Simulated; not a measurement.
# Preparing LiNbF6 (R-3) as a host crystal, part 3 of 3

Aim: the runs on the perfect crystal LiNbF6 (R-3) that a defect calculation needs first.

Plane-wave PAW DFT, PBEsol; single point of the host's primitive cell on a dense mesh (the session's first sound run).

So far: The starting structure; Primitive cell on a dense mesh; Self-consistent run; Defect free supercell relaxed from its symmetric sites.

## (5) Defect free supercell relaxed from displaced atoms

This step: plane-wave PAW DFT, PBEsol; relaxation of the defect-free supercell from random displacements, a test of the host's stability.

Contents of pristine.rattled/input.yaml:

```yaml
crystal:
  lattice:
    - [5.5582831608, 3.2090763124, 9.0824232558]
    - [-5.5582831608, 3.2090763124, 9.0824232558]
    - [0.0, -6.4181525251, 9.0824232911]
  atoms:
    - { symbol: Li, position: [0.25, 0.25, 0.25] }
    - { symbol: Nb, position: [0.0, 0.0, 0.0] }
    - { symbol: F, position: [0.1209696502, 0.3801561552, 0.3779706982] }
    - { symbol: F, position: [0.3801561552, 0.3779706982, 0.1209696502] }
    - { symbol: F, position: [0.3779706982, 0.1209696502, 0.3801561552] }
    - { symbol: F, position: [0.3790303498, 0.1198438448, 0.1220293018] }
    - { symbol: F, position: [0.1198438448, 0.1220293018, 0.3790303498] }
    - { symbol: F, position: [0.1220293018, 0.3790303498, 0.1198438448] }
    - { symbol: Li, position: [0.25, 0.25, 0.75] }
    - { symbol: Nb, position: [0.0, 0.0, 0.5] }
    - { symbol: F, position: [0.1209696502, 0.3801561552, 0.8779706982] }
    - { symbol: F, position: [0.3801561552, 0.3779706982, 0.6209696502] }
    - { symbol: F, position: [0.3779706982, 0.1209696502, 0.8801561552] }
    - { symbol: F, position: [0.3790303498, 0.1198438448, 0.6220293018] }
    - { symbol: F, position: [0.1198438448, 0.1220293018, 0.8790303498] }
    - { symbol: F, position: [0.1220293018, 0.3790303498, 0.6198438448] }
    - { symbol: Li, position: [0.25, 0.75, 0.25] }
    - { symbol: Nb, position: [0.0, 0.5, 0.0] }
    - { symbol: F, position: [0.1209696502, 0.8801561552, 0.3779706982] }
    - { symbol: F, position: [0.3801561552, 0.8779706982, 0.1209696502] }
    - { symbol: F, position: [0.3779706982, 0.6209696502, 0.3801561552] }
    - { symbol: F, position: [0.3790303498, 0.6198438448, 0.1220293018] }
    - { symbol: F, position: [0.1198438448, 0.6220293018, 0.3790303498] }
    - { symbol: F, position: [0.1220293018, 0.8790303498, 0.1198438448] }
    - { symbol: Li, position: [0.25, 0.75, 0.75] }
    - { symbol: Nb, position: [0.0, 0.5, 0.5] }
    - { symbol: F, position: [0.1209696502, 0.8801561552, 0.8779706982] }
    - { symbol: F, position: [0.3801561552, 0.8779706982, 0.6209696502] }
    - { symbol: F, position: [0.3779706982, 0.6209696502, 0.8801561552] }
    - { symbol: F, position: [0.3790303498, 0.6198438448, 0.6220293018] }
    - { symbol: F, position: [0.1198438448, 0.6220293018, 0.8790303498] }
    - { symbol: F, position: [0.1220293018, 0.8790303498, 0.6198438448] }
    - { symbol: Li, position: [0.75, 0.25, 0.25] }
    - { symbol: Nb, position: [0.5, 0.0, 0.0] }
    - { symbol: F, position: [0.6209696502, 0.3801561552, 0.3779706982] }
    - { symbol: F, position: [0.8801561552, 0.3779706982, 0.1209696502] }
    - { symbol: F, position: [0.8779706982, 0.1209696502, 0.3801561552] }
    - { symbol: F, position: [0.8790303498, 0.1198438448, 0.1220293018] }
    - { symbol: F, position: [0.6198438448, 0.1220293018, 0.3790303498] }
    - { symbol: F, position: [0.6220293018, 0.3790303498, 0.1198438448] }
    - { symbol: Li, position: [0.75, 0.25, 0.75] }
    - { symbol: Nb, position: [0.5, 0.0, 0.5] }
    - { symbol: F, position: [0.6209696502, 0.3801561552, 0.8779706982] }
    - { symbol: F, position: [0.8801561552, 0.3779706982, 0.6209696502] }
    - { symbol: F, position: [0.8779706982, 0.1209696502, 0.8801561552] }
    - { symbol: F, position: [0.8790303498, 0.1198438448, 0.6220293018] }
    - { symbol: F, position: [0.6198438448, 0.1220293018, 0.8790303498] }
    - { symbol: F, position: [0.6220293018, 0.3790303498, 0.6198438448] }
    - { symbol: Li, position: [0.75, 0.75, 0.25] }
    - { symbol: Nb, position: [0.5, 0.5, 0.0] }
    - { symbol: F, position: [0.6209696502, 0.8801561552, 0.3779706982] }
    - { symbol: F, position: [0.8801561552, 0.8779706982, 0.1209696502] }
    - { symbol: F, position: [0.8779706982, 0.6209696502, 0.3801561552] }
    - { symbol: F, position: [0.8790303498, 0.6198438448, 0.1220293018] }
    - { symbol: F, position: [0.6198438448, 0.6220293018, 0.3790303498] }
    - { symbol: F, position: [0.6220293018, 0.8790303498, 0.1198438448] }
    - { symbol: Li, position: [0.75, 0.75, 0.75] }
    - { symbol: Nb, position: [0.5, 0.5, 0.5] }
    - { symbol: F, position: [0.6209696502, 0.8801561552, 0.8779706982] }
    - { symbol: F, position: [0.8801561552, 0.8779706982, 0.6209696502] }
    - { symbol: F, position: [0.8779706982, 0.6209696502, 0.8801561552] }
    - { symbol: F, position: [0.8790303498, 0.6198438448, 0.6220293018] }
    - { symbol: F, position: [0.6198438448, 0.6220293018, 0.8790303498] }
    - { symbol: F, position: [0.6220293018, 0.8790303498, 0.6198438448] }
basis:
  ecutwfc: 420
  xc_grid: 2
hamiltonian:
  xc: pbesol
kpoints:
  mp_grid: { grid: [1, 1, 1], shift: [0.25, 0.25, 0.25] }
scf:
  occupations: { method: fermi_dirac, width: 0.01 }
  max_iter: 80
output:
  forces: true
relax:
  f_tol: 0.01
  max_steps: 120
  random_displacement: { amplitude: 0.08, seed: 7341 }
checkpoint:
  write: "../pristine.rattled.run"
  compress: false
  write_wavefunctions: false
  write_every: 100000
```

Started as:

```sh
> dft run input.yaml --threads 4 --pin off --max-ram 7536MiB --backend cpu --events-out ev --progress --plain --runs-dir out
```

Numbers of over 12 decimals in the logs are rounded to 6 here.

What it wrote:

```text
[...]
Crystal: 64 atoms, lattice volume = 972.017 Å³
Basis set: ecut = 420 eV, 18907 PW (Γ), exchange–correlation on 150×150×150 points (8 copies of the dense FFT grid, shifted against one another)
Bands: 296, of which v1, the nominal top of the filled ones, is band 232 counted from 1 (231 counted from 0)
Symmetry: 1 space group operations
k-points: 1
[...]
SCF iter   1: F=—  HF=-76073.972158 eV  |F-HF|=—  |Δ(HF+E_count)|=         —  Δρ=1.39e-2  dr2=1.43e0  ethr=1.77e-3  ⟨swp⟩=6.0  Hψ=1016  notcnv=0  defer=35
[...]
SCF iter   8: F=-76073.633608 eV  HF=-76073.633609 eV  |F-HF|=6.87e-7  |Δ(HF+E_count)|=   1.58e-6  Δρ=1.14e-5  dr2=1.55e-6  ethr=5.39e-10  ⟨swp⟩=2.0  Hψ=965  notcnv=0
SCF 1 converged in 8 iterations: F = -76073.633608 eV  dr2 = 1.55e-6
[...]
relax step   1: F+E_penalty+E_count = -76073.63360792 eV  Δ(F+E_penalty+E_count) = +0.000e0 eV  max|allowed force component| = 5.000e0 eV/Å  Δτ_max = 0.0000 Å  (8 SCF iters, dr2 threshold 2.50e-6 eV, accepted)
[... the SCF cycles and remarks between the steps are left out from here to the last step ...]
relax step   2: F+E_penalty+E_count = -76076.00855253 eV  Δ(F+E_penalty+E_count) = -2.375e0 eV  max|allowed force component| = 1.667e0 eV/Å  Δτ_max = 0.0991 Å  (7 SCF iters, dr2 threshold 1.00e-4 eV, accepted)
relax step   3: F+E_penalty+E_count = -76076.40403306 eV  Δ(F+E_penalty+E_count) = -3.955e-1 eV  max|allowed force component| = 2.354e-2 eV/Å  Δτ_max = 0.0848 Å  (7 SCF iters, dr2 threshold 1.00e-4 eV, accepted)
relax step   4: F+E_penalty+E_count = -76076.40403492 eV  Δ(F+E_penalty+E_count) = -1.862e-6 eV  max|allowed force component| = 2.322e-2 eV/Å  Δτ_max = 0.0000 Å  (4 SCF iters, accepted)
SCF iter   1: F=—  HF=-76076.403953 eV  |F-HF|=—  |Δ(HF+E_count)|=         —  Δρ=8.02e-4  dr2=3.40e-3  ethr=1.14e-5  ⟨swp⟩=3.0  Hψ=759  notcnv=0  defer=40
[...]
SCF iter   7: F=-76076.405299 eV  HF=-76076.405299 eV  |F-HF|=8.73e-9  |Δ(HF+E_count)|=   1.27e-7  Δρ=1.39e-6  dr2=1.81e-8  ethr=2.16e-11  ⟨swp⟩=2.0  Hψ=963  notcnv=0
SCF 5 converged in 7 iterations: F = -76076.405299 eV  dr2 = 1.81e-8
relax step   5: F+E_penalty+E_count = -76076.40529892 eV  Δ(F+E_penalty+E_count) = -1.264e-3 eV  max|allowed force component| = 1.615e-3 eV/Å  Δτ_max = 0.0177 Å  (7 SCF iters, accepted)
SCF converged after 7 iterations
Free energy (F): -76076.405299 eV
[...]
Internal energy: -76076.405299 eV  (E = F + TS)
E sigma→0 (E₀):  -76076.405299 eV
Fermi energy:    1.668668 eV
[...]
--- Forces (eV/Å), atoms counted from 1 ---
  atom   1  Li    -0.00067763     0.00037481    -0.00027264
  atom   2  Nb    -0.00002324    -0.00026226    -0.00011612
  atom   3  F      0.00033660     0.00009852     0.00041498
  atom   4  F     -0.00026947    -0.00054452     0.00033973
  atom   5  F     -0.00018625    -0.00011932    -0.00081640
  atom   6  F     -0.00011724     0.00049214    -0.00021633
  atom   7  F      0.00043713     0.00029750     0.00025945
  atom   8  F      0.00034309    -0.00010370     0.00018249
  atom   9  Li    -0.00002022    -0.00052819    -0.00053259
  atom  10  Nb     0.00031978    -0.00002229    -0.00001829
  atom  11  F      0.00017696    -0.00022423    -0.00029330
  atom  12  F      0.00007740    -0.00038734     0.00022279
  atom  13  F     -0.00003278     0.00057727    -0.00041054
  atom  14  F     -0.00045017     0.00001469    -0.00019930
  atom  15  F     -0.00029294    -0.00006767    -0.00013088
  atom  16  F      0.00017219    -0.00024208     0.00059398
  atom  17  Li     0.00101913     0.00071860     0.00015435
  atom  18  Nb     0.00014407    -0.00009741     0.00002305
  atom  19  F      0.00066961     0.00015555     0.00003055
  atom  20  F     -0.00004117     0.00057032    -0.00025373
  atom  21  F      0.00018177     0.00015812    -0.00011078
  atom  22  F     -0.00018870    -0.00014714     0.00050405
  atom  23  F      0.00023410     0.00019220     0.00063056
  atom  24  F      0.00001449    -0.00011531    -0.00019976
  atom  25  Li    -0.00045879    -0.00026424     0.00032692
  atom  26  Nb     0.00024545     0.00008834     0.00044477
  atom  27  F     -0.00019273     0.00003495    -0.00062208
  atom  28  F     -0.00008978    -0.00048857    -0.00024479
  atom  29  F     -0.00052459    -0.00076904     0.00014404
  atom  30  F      0.00007799    -0.00032038     0.00040515
  atom  31  F     -0.00001039     0.00016078     0.00001445
  atom  32  F      0.00038154    -0.00040032    -0.00019216
  atom  33  Li    -0.00056039    -0.00004495     0.00012336
  atom  34  Nb     0.00000971     0.00030850    -0.00008133
  atom  35  F      0.00035674    -0.00033693    -0.00036565
  atom  36  F     -0.00007598    -0.00062461    -0.00010127
  atom  37  F      0.00047894     0.00053297    -0.00039547
  atom  38  F     -0.00049138    -0.00019918    -0.00011137
  atom  39  F      0.00003658     0.00014207     0.00014875
  atom  40  F      0.00011490    -0.00043691     0.00036444
[...]
atom  53  F      0.00035133    -0.00002758     0.00021493
  atom  54  F      0.00007545    -0.00040578     0.00033882
  atom  55  F     -0.00010545     0.00021777    -0.00007876
  atom  56  F     -0.00009117     0.00041510     0.00016488
  atom  57  Li    -0.00076364     0.00094857    -0.00087819
  atom  58  Nb     0.00022974    -0.00007963    -0.00002502
  atom  59  F      0.00032674     0.00040867    -0.00015630
  atom  60  F     -0.00030298    -0.00008700    -0.00003944
  atom  61  F     -0.00013492    -0.00044763    -0.00009774
  atom  62  F     -0.00019195     0.00015385     0.00055170
  atom  63  F     -0.00030471    -0.00014247     0.00015636
  atom  64  F     -0.00005742    -0.00025756    -0.00023629
  max |Σ_I F_I| component: 1.27e-5 eV/Å
--- Relaxed structure (5 steps of the walk, 5 accepted, 0 SCFs on fresh bases) ---
  F+E_penalty+E_count = -76076.40529892 eV   max|allowed force component| = 1.615e-3 eV/Å
  atoms:
    - { symbol: Li, position: [0.250024, 0.249678, 0.250305] }
    - { symbol: Nb, position: [0.000131, -0.000253, 0.000150] }
    - { symbol: F, position: [0.121068, 0.380570, 0.377479] }
    - { symbol: F, position: [0.380381, 0.377540, 0.120251] }
    - { symbol: F, position: [0.378125, 0.121223, 0.380363] }
    - { symbol: F, position: [0.378794, 0.118729, 0.123191] }
    - { symbol: F, position: [0.119502, 0.121994, 0.380162] }
    - { symbol: F, position: [0.121994, 0.378324, 0.120068] }
    - { symbol: Li, position: [0.250086, 0.249762, 0.750159] }
    - { symbol: Nb, position: [-0.000116, -0.000224, 0.500314] }
    - { symbol: F, position: [0.121149, 0.380564, 0.877499] }
    - { symbol: F, position: [0.379758, 0.378114, 0.619907] }
    - { symbol: F, position: [0.378447, 0.121576, 0.880075] }
    - { symbol: F, position: [0.379134, 0.118926, 0.622858] }
    - { symbol: F, position: [0.120339, 0.121381, 0.880360] }
    - { symbol: F, position: [0.121455, 0.377795, 0.620508] }
    - { symbol: Li, position: [0.249824, 0.749714, 0.250326] }
    - { symbol: Nb, position: [8.856423824232795e-5, 0.499758, 0.000142] }
    - { symbol: F, position: [0.121420, 0.880170, 0.378084] }
    - { symbol: F, position: [0.379793, 0.877928, 0.120144] }
    - { symbol: F, position: [0.378889, 0.621144, 0.379377] }
    - { symbol: F, position: [0.378368, 0.619339, 0.122351] }
    - { symbol: F, position: [0.120006, 0.621444, 0.380486] }
    - { symbol: F, position: [0.121110, 0.878364, 0.121024] }
    - { symbol: Li, position: [0.250108, 0.749763, 0.750104] }
    - { symbol: Nb, position: [-8.516828924198805e-5, 0.499682, 0.500209] }
    - { symbol: F, position: [0.121718, 0.880009, 0.878050] }
    - { symbol: F, position: [0.380381, 0.877658, 0.620379] }
    - { symbol: F, position: [0.378721, 0.620636, 0.879633] }
    - { symbol: F, position: [0.378385, 0.619544, 0.622239] }
    - { symbol: F, position: [0.119830, 0.621855, 0.879948] }
    - { symbol: F, position: [0.121449, 0.878911, 0.620595] }
    - { symbol: Li, position: [0.750084, 0.249758, 0.250135] }
    - { symbol: Nb, position: [0.499916, -0.000365, 0.000443] }
    - { symbol: F, position: [0.621529, 0.380139, 0.377967] }
    - { symbol: F, position: [0.880334, 0.377670, 0.120343] }
    - { symbol: F, position: [0.878372, 0.120766, 0.379980] }
    - { symbol: F, position: [0.878628, 0.119454, 0.122287] }
    - { symbol: F, position: [0.619870, 0.121846, 0.379930] }
    - { symbol: F, position: [0.621505, 0.378766, 0.120542] }
    - { symbol: Li, position: [0.749835, 0.249625, 0.750373] }
    - { symbol: Nb, position: [0.500134, -0.000257, 0.500202] }
    - { symbol: F, position: [0.621704, 0.380042, 0.877968] }
    - { symbol: F, position: [0.879786, 0.377986, 0.619846] }
    - { symbol: F, position: [0.879108, 0.121133, 0.879334] }
    - { symbol: F, position: [0.878199, 0.119308, 0.622624] }
    - { symbol: F, position: [0.620039, 0.121358, 0.880805] }
    - { symbol: F, position: [0.620821, 0.378311, 0.621143] }
    - { symbol: Li, position: [0.750086, 0.749728, 0.250176] }
    - { symbol: Nb, position: [0.500049, 0.499708, 0.000151] }
    - { symbol: F, position: [0.621179, 0.880538, 0.377574] }
    - { symbol: F, position: [0.879936, 0.878102, 0.119914] }
    - { symbol: F, position: [0.878432, 0.621579, 0.379839] }
    - { symbol: F, position: [0.878991, 0.619018, 0.122718] }
    - { symbol: F, position: [0.620184, 0.621368, 0.380459] }
    - { symbol: F, position: [0.621456, 0.877755, 0.120751] }
    - { symbol: Li, position: [0.750043, 0.749648, 0.750338] }
    - { symbol: Nb, position: [0.499950, 0.499772, 0.500168] }
    - { symbol: F, position: [0.621034, 0.880505, 0.877741] }
    - { symbol: F, position: [0.880313, 0.877508, 0.620489] }
    - { symbol: F, position: [0.878166, 0.621165, 0.880212] }
    - { symbol: F, position: [0.878812, 0.618800, 0.622919] }
    - { symbol: F, position: [0.619744, 0.621857, 0.880053] }
    - { symbol: F, position: [0.622072, 0.878326, 0.620105] }
```

It took 72 s on 4 threads of Arm Neoverse V1, shared host; peak memory 1.7 GiB; 4.4 min of CPU time.

The steps of the relaxation:

```csv
step,energy less that of the first step (eV),largest force component (eV/Å)
1,0.0000,4.9995
2,-2.3749,1.6671
3,-2.7704,0.0235
4,-2.7704,0.0232
5,-2.7717,0.0016
```

The atoms that moved most (Å, from the sites as typed, ahead of the random displacement, the mean shift of all atoms taken out):

```csv
atom,dx,dy,dz,length
F47,0.003,-0.011,0.012,0.016
F44,-0.004,0.008,-0.013,0.016
F12,-0.005,0.008,-0.012,0.015
F48,-0.004,-0.012,-0.005,0.014
F15,0.005,-0.007,0.011,0.014
F52,-0.004,0.009,-0.010,0.014
F55,0.004,-0.008,0.010,0.014
F45,0.004,0.012,0.005,0.013
```

The relaxation ends 43 meV an atom lower than the displaced start, with a largest force component of 0.0016 eV/Å.

## (6) What came out

```json
{
  "supercell relaxed in its symmetry less the displaced and relaxed one": "0.000 eV",
  "energy an atom at one point at (¼, ¼, ¼) less that on the dense mesh": "0.001 eV"
}
```

What this shows: Step 5: The energy fell by 2.772 eV from the randomly displaced start; against the sites as typed, F47 ends farthest off, by 0.02 Å, once the mean shift is taken out. The displaced cell ends within 0.01 eV of the symmetric one relaxed in its symmetry, so no lower structure shows in this supercell. All at zero temperature.

[Logs are printed without paths, hosts, clocks, repeated set-up lines and the standing remarks that a program may print on its own settings, such as how far it seeks lower states.]

[Hosts, paths, dates, database ids (printed as entryN), source tags and the programs' standing remarks are cut or masked in the printed files.]

[Runs of the host that timed out are not shown.]

[For some hosts the program warned that the k-mesh of the response run may be too coarse for force constants and the static dielectric constant; such warnings are not always shown.]
